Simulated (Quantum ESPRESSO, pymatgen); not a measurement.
# PbO (Litharge): is the PBE cell converged?

A determination of PbO (Litharge) (doi:10.1016/0022-4596(85)90197-5, 1985; from the Crystallography Open Database) has the symmetry P4/nmm by its coordinates and, in the standard setting, a = 3.9744 Å, c = 5.0220 Å, at 295 K. Of 3 other database entries left by a screen for date, conditions and known doubts (one for each paper, copies merged, outliers from papers on other subjects dropped), 2 agree within 0.3 % on the edges; their volumes differ by -1.0 to +0.1 %. The database also has entries of this formula in Pbcm, which weren't examined. The runs start from another database entry of the same phase, not among these (a = 3.9777 Å, c = 5.0259 Å). The calculations give a static lattice, without the thermal and zero-point expansion that the measured cell holds, so a cell somewhat smaller than measured can be the better one. The base settings aren't converged: a higher cutoff moves the PBE volume by +2.5 %. Before PBE is judged against this, how far do numerical settings move its result?

Program: Quantum ESPRESSO 7.5. Level of theory: plane-wave DFT, scalar-relativistic, without spin-orbit coupling; levels PBE, program as each step says. Results are calculated unless marked as measured.

### 1. Starting point

It takes space group P4/nmm (No. 129, tetragonal). The conventional cell has a = 3.978 Å, b = 3.978 Å, c = 5.026 Å, α = 90.00°, β = 90.00°, γ = 90.00°. Nearest to Pb lie 4 O at 2.31 Å. Nearest to O lie 4 Pb at 2.31 Å. Farther neighbours and most contacts between anions are not listed.

### 2. PBE, the base run (Quantum ESPRESSO, GBRV 1.5 ultrasoft)

The work starts with PBE at the base settings of this series. The cutoff is 544 eV.

File pw.in:

```
&control
  calculation = 'vc-relax'
  pseudo_dir = './'
  outdir = './tmp'
  disk_io = 'none'
  tstress = .true.
  tprnfor = .true.
  forc_conv_thr = 3.89e-04
  etot_conv_thr = 1.0e-4
  nstep = 60
/
&system
  ibrav = 0
  nat = 4
  ntyp = 2
  ecutwfc = 40
  ecutrho = 240
  occupations = 'smearing'
  smearing = 'fd'
  degauss = 0.00367
/
&electrons
  conv_thr = 2.0e-08
  mixing_beta = 0.4
  electron_maxstep = 120
/
&ions
/
&cell
  press_conv_thr = 0.15
/
ATOMIC_SPECIES
  Pb 207.200 pb_pbe_v1.uspp.F.UPF
  O 15.999 o_pbe_v1.2.uspp.F.UPF
CELL_PARAMETERS angstrom
  3.97768778 0.00000000 0.00000000
  0.00000000 3.97768778 0.00000000
  0.00000000 0.00000000 5.02590000
ATOMIC_POSITIONS crystal
  Pb 0.00000000 0.50000000 0.76550000
  Pb 0.50000000 0.00000000 0.23450000
  O 0.50000000 0.50000000 0.00000000
  O 0.00000000 0.00000000 0.00000000
K_POINTS automatic
  7 7 6 0 0 0
```

Started as:

```
OMP_NUM_THREADS=1 mpirun -n 4 pw.x -nk 4 -in pw.in > pw.x.log
```

Log:

```text
Program PWSCF v.7.5 starts

     This program is part of the open-source Quantum ESPRESSO suite
     for quantum simulation of materials; please cite
         "P. Giannozzi et al., J. Phys.:Condens. Matter 21 395502 (2009);
         "P. Giannozzi et al., J. Phys.:Condens. Matter 29 465901 (2017);
         "P. Giannozzi et al., J. Chem. Phys. 152 154105 (2020);
          URL
     in publications or presentations arising from this work. More details at

     Parallel version (MPI & OpenMP), running on       4 processor cores
     Number of MPI processes:                 4
     Threads/MPI process:                     1

     MPI processes distributed on     1 nodes
     56132 MiB available memory on the printing compute node when the environment starts

     Current dimensions of program PWSCF are:
     Max number of different atomic species (ntypx) = 10
     Max number of k-points (npk) =  40000
     Max angular momentum in pseudopotentials (lmaxx) =  4
     Message from routine setup:
     using ibrav=0 with symmetry is DISCOURAGED, use correct ibrav instead

     K-points division:     npool     =       4
     Subspace diagonalization in iterative solution of the eigenvalue problem:
     a serial algorithm will be used

     G-vector sticks info
     --------------------
     sticks:   dense  smooth     PW     G-vecs:    dense   smooth      PW
     Sum        1085     717    221                33715    18371    3065

     Using Slab Decomposition

     bravais-lattice index     =            0
     lattice parameter (alat)  =       7.5167  a.u.
     unit-cell volume          =     536.6261 (a.u.)^3
     number of atoms/cell      =            4
     number of atomic types    =            2
     number of electrons       =        40.00
     number of Kohn-Sham states=           24
     kinetic-energy cutoff     =      40.0000  Ry
     charge density cutoff     =     240.0000  Ry
     scf convergence threshold =      2.0E-08
     mixing beta               =       0.4000
     number of iterations used =            8  plain     mixing
     energy convergence thresh.=      1.0E-04
     force convergence thresh. =      3.9E-04
     press convergence thresh. =      1.5E-01
     Exchange-correlation= SLA  PW   PBE  PBE
                           (   1   4   3   4   0   0   0)
     nstep                     =           60

     celldm(1)=   7.516741  celldm(2)=   0.000000  celldm(3)=   0.000000
     celldm(4)=   0.000000  celldm(5)=   0.000000  celldm(6)=   0.000000

     crystal axes: (cart. coord. in units of alat)
               a(1) = (   1.000000   0.000000   0.000000 )
               a(2) = (   0.000000   1.000000   0.000000 )
               a(3) = (   0.000000   0.000000   1.263523 )

     reciprocal axes: (cart. coord. in units 2 pi/alat)
               b(1) = (  1.000000  0.000000  0.000000 )
               b(2) = (  0.000000  1.000000  0.000000 )
               b(3) = (  0.000000  0.000000  0.791438 )

     PseudoPot. # 1 for Pb read from file:
     ./pb_pbe_v1.uspp.F.UPF
     Pseudo is Ultrasoft + core correction, Zval = 14.0
     Generated by new atomic code, or converted to UPF format
     Using radial grid of  899 points,  6 beta functions with:
                l(1) =   0
                l(2) =   0
                l(3) =   1
                l(4) =   1
                l(5) =   2
                l(6) =   2
     Q(r) pseudized with  6 coefficients,  rinner =    1.000   1.000   1.000
                                                       1.000   1.000

     PseudoPot. # 2 for O  read from file:
     ./o_pbe_v1.2.uspp.F.UPF
     Pseudo is Ultrasoft + core correction, Zval =  6.0
     Generated by new atomic code, or converted to UPF format
     Using radial grid of  737 points,  5 beta functions with:
                l(1) =   0
                l(2) =   0
                l(3) =   1
                l(4) =   1
[...]
Q(r) pseudized with  8 coefficients,  rinner =    0.900   0.900   0.900
                                                       0.900   0.900

     atomic species   valence    mass     pseudopotential
     Pb               14.00   207.20000     Pb( 1.00)
     O                 6.00    15.99900     O ( 1.00)

     16 Sym. Ops., with inversion, found ( 8 have fractional translation)

   Cartesian axes

     site n.     atom                  positions (alat units)
         1        Pb     tau(   1) = (   0.0000000   0.5000000   0.9672269  )
         2        Pb     tau(   2) = (   0.5000000   0.0000000   0.2962961  )
         3        O      tau(   3) = (   0.5000000   0.5000000   0.0000000  )
         4        O      tau(   4) = (   0.0000000   0.0000000   0.0000000  )

     number of k points=    40  Fermi-Dirac smearing, width (Ry)=  0.0037
     [... k-point list left out ...]

     Dense  grid:    33715 G-vectors     FFT dimensions: (  40,  40,  48)

     Smooth grid:    18371 G-vectors     FFT dimensions: (  32,  32,  40)

     Estimated max dynamical RAM per process >      62.63 MB

     Estimated total dynamical RAM >     225.82 MB

     Check: negative core charge=   -0.000006

     Initial potential from superposition of free atoms

     starting charge      39.9953, renormalised to      40.0000

[...]
a(3) = (   0.000000   0.000000   1.354360 )

     reciprocal axes: (cart. coord. in units 2 pi/alat)
               b(1) = (  0.980542  0.000000  0.000000 )
               b(2) = (  0.000000  0.980542  0.000000 )
               b(3) = (  0.000000  0.000000  0.738356 )

     PseudoPot. # 1 for Pb read from file:
     ./pb_pbe_v1.uspp.F.UPF
     Pseudo is Ultrasoft + core correction, Zval = 14.0
     Generated by new atomic code, or converted to UPF format
     Using radial grid of  899 points,  6 beta functions with:
[...]
Q(r) pseudized with  6 coefficients,  rinner =    1.000   1.000   1.000
                                                       1.000   1.000

     PseudoPot. # 2 for O  read from file:
     ./o_pbe_v1.2.uspp.F.UPF
     Pseudo is Ultrasoft + core correction, Zval =  6.0
     Generated by new atomic code, or converted to UPF format
     Using radial grid of  737 points,  5 beta functions with:
                l(1) =   0
                l(2) =   0
                l(3) =   1
                l(4) =   1
                l(5) =   2
     Q(r) pseudized with  8 coefficients,  rinner =    0.900   0.900   0.900
                                                       0.900   0.900

     atomic species   valence    mass     pseudopotential
     Pb               14.00   207.20000     Pb( 1.00)
     O                 6.00    15.99900     O ( 1.00)

     16 Sym. Ops., with inversion, found ( 8 have fractional translation)

   Cartesian axes

     site n.     atom                  positions (alat units)
         1        Pb     tau(   1) = (   0.0000000   0.5099221   1.0564055  )
         2        Pb     tau(   2) = (   0.5099221   0.0000000   0.2979541  )
         3        O      tau(   3) = (   0.5099221   0.5099221  -0.0000000  )
         4        O      tau(   4) = (   0.0000000   0.0000000  -0.0000000  )

     number of k points=    40  Fermi-Dirac smearing, width (Ry)=  0.0037
     [... k-point list left out ...]

     Dense  grid:    37567 G-vectors     FFT dimensions: (  40,  40,  54)

     Smooth grid:    20461 G-vectors     FFT dimensions: (  32,  32,  45)

     Estimated max dynamical RAM per process >      69.79 MB

     Estimated total dynamical RAM >     251.65 MB

     Check: negative core charge=   -0.000006

     Initial potential from superposition of free atoms

     starting charge      39.9953, renormalised to      40.0000

[...]
Starting wfcs are   26 randomized atomic wfcs

[...]
per-process dynamical memory:    58.6 Mb

     Self-consistent Calculation

[...]
c_bands:  1 eigenvalues not converged
[...]
total energy              =    -392.94797314 Ry
[...]
iteration # 17     ecut=    40.00 Ry     beta= 0.40
     Davidson diagonalization with overlap
     ethr =  9.10E-12,  avg # of iterations =  2.7

[...]
total cpu time spent up to now is      157.3 secs

     total energy              =    -392.94797314 Ry
     estimated scf accuracy    <          5.5E-09 Ry

     iteration # 18     ecut=    40.00 Ry     beta= 0.40
     Davidson diagonalization with overlap
     ethr =  9.10E-12,  avg # of iterations =  2.2

[...]
total cpu time spent up to now is      158.2 secs

     total energy              =    -392.94797314 Ry
     estimated scf accuracy    <          7.9E-09 Ry

     iteration # 19     ecut=    40.00 Ry     beta= 0.40
     Davidson diagonalization with overlap
     ethr =  9.10E-12,  avg # of iterations =  1.8

     negative rho (up, down):  3.176E-02 0.000E+00

     total cpu time spent up to now is      158.9 secs

     total energy              =    -392.94797314 Ry
     estimated scf accuracy    <          3.5E-09 Ry

     iteration # 20     ecut=    40.00 Ry     beta= 0.40
     Davidson diagonalization with overlap
     ethr =  8.74E-12,  avg # of iterations =  2.4

     negative rho (up, down):  3.176E-02 0.000E+00

     total cpu time spent up to now is      159.8 secs

     total energy              =    -392.94797314 Ry
     estimated scf accuracy    <          2.1E-10 Ry

     iteration # 21     ecut=    40.00 Ry     beta= 0.40
     Davidson diagonalization with overlap
     ethr =  5.31E-13,  avg # of iterations =  7.2

     negative rho (up, down):  3.176E-02 0.000E+00

     total cpu time spent up to now is      161.5 secs

     End of self-consistent calculation
     [... eigenvalues left out ...]
     the Fermi energy is     8.2357 ev

!    total energy              =    -392.94797314 Ry
     estimated scf accuracy    <          7.0E-11 Ry
     smearing contrib. (-TS)   =      -0.00000000 Ry
     internal energy E=F+TS    =    -392.94797314 Ry

     The total energy is F=E-TS. E is the sum of the following terms:
     one-electron contribution =    -135.42957768 Ry
     hartree contribution      =      95.49669789 Ry
     xc contribution           =    -141.40379609 Ry
     ewald contribution        =    -211.61129726 Ry

     convergence has been achieved in  21 iterations

     negative rho (up, down):  3.176E-02 0.000E+00

     Forces acting on atoms (cartesian axes, Ry/au):

     atom    1 type  1   force =     0.00000000    0.00000000    0.00002328
     atom    2 type  1   force =     0.00000000    0.00000000   -0.00002328
     atom    3 type  2   force =     0.00000000    0.00000000    0.00000000
     atom    4 type  2   force =     0.00000000    0.00000000    0.00000000

     Total force =     0.000033     Total SCF correction =     0.000056
     SCF correction compared to forces is large: reduce conv_thr to get better values

     Computing stress (Cartesian axis) and pressure

     negative rho (up, down):  3.176E-02 0.000E+00
          total   stress  (Ry/bohr**3)                   (kbar)     P=        1.92
   0.00000803   0.00000000   0.00000000            1.18        0.00        0.00
   0.00000000   0.00000803   0.00000000            0.00        1.18        0.00
   0.00000000   0.00000000   0.00002316            0.00        0.00        3.41

     Message from routine punch:
     Nothing written, as per user request (disk_io='none')

     [... timings left out ...]
=------------------------------------------------------------------------------=
   JOB DONE.
=------------------------------------------------------------------------------=
```

The job ended after 2.7 min (4 MPI ranks of Arm Neoverse V1, shared host; peak memory 0.41 GiB).

Step by step:

```
step  energy less that of the first step (eV)  largest force (eV/Å)  volume (Å³)
   1                                   0.0000                0.4293        79.52
   2                                  -0.0418                0.0080        81.37
   3                                  -0.0544                0.2555        82.96
   4                                  -0.0590                0.2739        83.76
   5                                  -0.0637                0.2294        84.51
   6                                  -0.0681                0.1304        85.35
   7                                  -0.0705                0.0151        86.04
   8                                  -0.0716                0.0369        86.31
   9                                  -0.0733                0.0766        86.61
  10                                  -0.0755                0.1074        87.01
  11                                  -0.0783                0.1202        87.57
  12                                  -0.0809                0.0875        88.36
  13                                  -0.0814                0.0381        88.63
  14                                  -0.0815                0.0056        88.67
  15                                  -0.0815                0.0001        88.65
  16                                  -0.0886                0.0006        88.65
```

```
conventional cell, symmetrised  before  after   change
                         a (Å)   3.978  4.057   +2.0 %
                         b (Å)   3.978  4.057   +2.0 %
                         c (Å)   5.026  5.387   +7.2 %
              volume (Å³/atom)   19.88  22.16  +11.5 %
```

The atoms that moved most (Å, as changes of fractional coordinates times the final cell):

```
atom     dx     dy      dz  length
 Pb1  0.000  0.000   0.078   0.078
 Pb2  0.000  0.000  -0.078   0.078
```

Final coordinates:

```cif
data_structure
_symmetry_space_group_name_H-M 'P 1'
_symmetry_Int_Tables_number 1
_cell_length_a 4.0566
_cell_length_b 4.0566
_cell_length_c 5.3872
_cell_angle_alpha 90.000
_cell_angle_beta 90.000
_cell_angle_gamma 90.000
_cell_volume 88.65
loop_
_atom_site_label
_atom_site_type_symbol
_atom_site_fract_x
_atom_site_fract_y
_atom_site_fract_z
_atom_site_occupancy
Pb1 Pb 0.00000 0.50000 0.78000 1
Pb2 Pb 0.50000 0.00000 0.22000 1
O3 O 0.50000 0.50000 0.00000 1
O4 O 0.00000 0.00000 0.00000 1
```

Quantum ESPRESSO ends a cell relaxation with one calculation on a basis chosen anew, whose energy isn't comparable with those of the walk. The program keeps the symmetry of the start, so no distortion to lower symmetry was tested.

Conventional cell: a = 4.0566 Å (+2.07 %), c = 5.3872 Å (+7.27 %); volume 22.163 Å³ an atom.

The last calculation, on a fresh basis, leaves +0.19 GPa. That residue limits the comparison, and a cutoff test may show a larger error.

PBE: volume error +11.8 %.

### 3. PBE, k-mesh 4×4×3

This run takes the base input with another k-mesh, to see whether the cell has converged in Brillouin-zone sampling.

pw.in, as its differences from that of step 2:

```diff
@@ -44,2 +44,2 @@
 K_POINTS automatic
-  7 7 6 0 0 0
+  4 4 3 0 0 0
```

Log:

```text
[banner, memory and clock lines left out]
Program PWSCF v.7.5 starts

          URL

     Message from routine setup:
     using ibrav=0 with symmetry is DISCOURAGED, use correct ibrav instead

     G-vector sticks info

     bravais-lattice index     =            0
     lattice parameter (alat)  =       7.5167  a.u.
     unit-cell volume          =     536.6261 (a.u.)^3
     number of atoms/cell      =            4
[...]
Computing stress (Cartesian axis) and pressure

     negative rho (up, down):  3.152E-02 0.000E+00
          total   stress  (Ry/bohr**3)                   (kbar)     P=        1.96
[...]
0.00000000   0.00000817   0.00000000            0.00        1.20        0.00
   0.00000000   0.00000000   0.00002365            0.00        0.00        3.48

     Message from routine punch:
     Nothing written, as per user request (disk_io='none')

     [... timings left out ...]
[key lines of the parts left out:]
!    total energy              =    -392.94780313 Ry
the Fermi energy is     8.1087 ev
convergence has been achieved in  19 iterations
```

Wall time 65 s (4 MPI ranks); peak memory 0.39 GiB.

Conventional cell: a = 4.0567 Å (+2.07 %), c = 5.3960 Å (+7.45 %); volume 22.200 Å³ an atom.

The last calculation, on a fresh basis, leaves +0.20 GPa. That residue limits the comparison, and a cutoff test may show a larger error.

PBE, k-mesh 4×4×3: volume error +11.9 %, against +11.8 % for PBE; the edges move by 0.16 % at most.

### 4. PBE, cutoff 735 eV

This run takes the base input with another plane-wave cutoff, for wavefunctions and density alike. Stress converges more slowly with the basis than energy does, so cells feel a low cutoff first.

pw.in, as its differences from that of step 3:

```diff
@@ -15,4 +15,4 @@
   ntyp = 2
-  ecutwfc = 40
-  ecutrho = 240
+  ecutwfc = 54
+  ecutrho = 324
   occupations = 'smearing'
@@ -44,2 +44,2 @@
 K_POINTS automatic
-  4 4 3 0 0 0
+  7 7 6 0 0 0
```

Log:

```text
[banner, memory and clock lines left out]
Program PWSCF v.7.5 starts

          URL

     Message from routine setup:
     using ibrav=0 with symmetry is DISCOURAGED, use correct ibrav instead

     G-vector sticks info

     bravais-lattice index     =            0
     lattice parameter (alat)  =       7.5167  a.u.
     unit-cell volume          =     536.6261 (a.u.)^3
     number of atoms/cell      =            4
[...]
Computing stress (Cartesian axis) and pressure

     negative rho (up, down):  3.246E-02 0.000E+00
          total   stress  (Ry/bohr**3)                   (kbar)     P=        0.28
[...]
0.00000000   0.00000204   0.00000000            0.00        0.30        0.00
   0.00000000   0.00000000   0.00000163            0.00        0.00        0.24

     Message from routine punch:
     Nothing written, as per user request (disk_io='none')

     [... timings left out ...]
[key lines of the parts left out:]
!    total energy              =    -392.94991820 Ry
the Fermi energy is     7.9630 ev
convergence has been achieved in  27 iterations
```

Run time: 5.2 min. Hardware: 4 MPI ranks; peak memory 0.62 GiB.

Conventional cell: a = 4.0511 Å (+1.93 %), c = 5.5362 Å (+10.24 %); volume 22.714 Å³ an atom.

PBE, cutoff 735 eV: volume error +14.5 %, against +11.8 % for PBE; the edges move by 2.77 % at most.

(Continued in part 2 of 2.)

[Logs are printed without paths, hosts, clocks, repeated set-up lines and the standing remarks that a program may print on its own settings, such as how far it seeks lower states.]

[Hosts, paths, dates, database ids (printed as entryN), source tags and the programs' standing remarks are cut or masked in the printed files.]

[Quantum ESPRESSO's closing line is left out.]
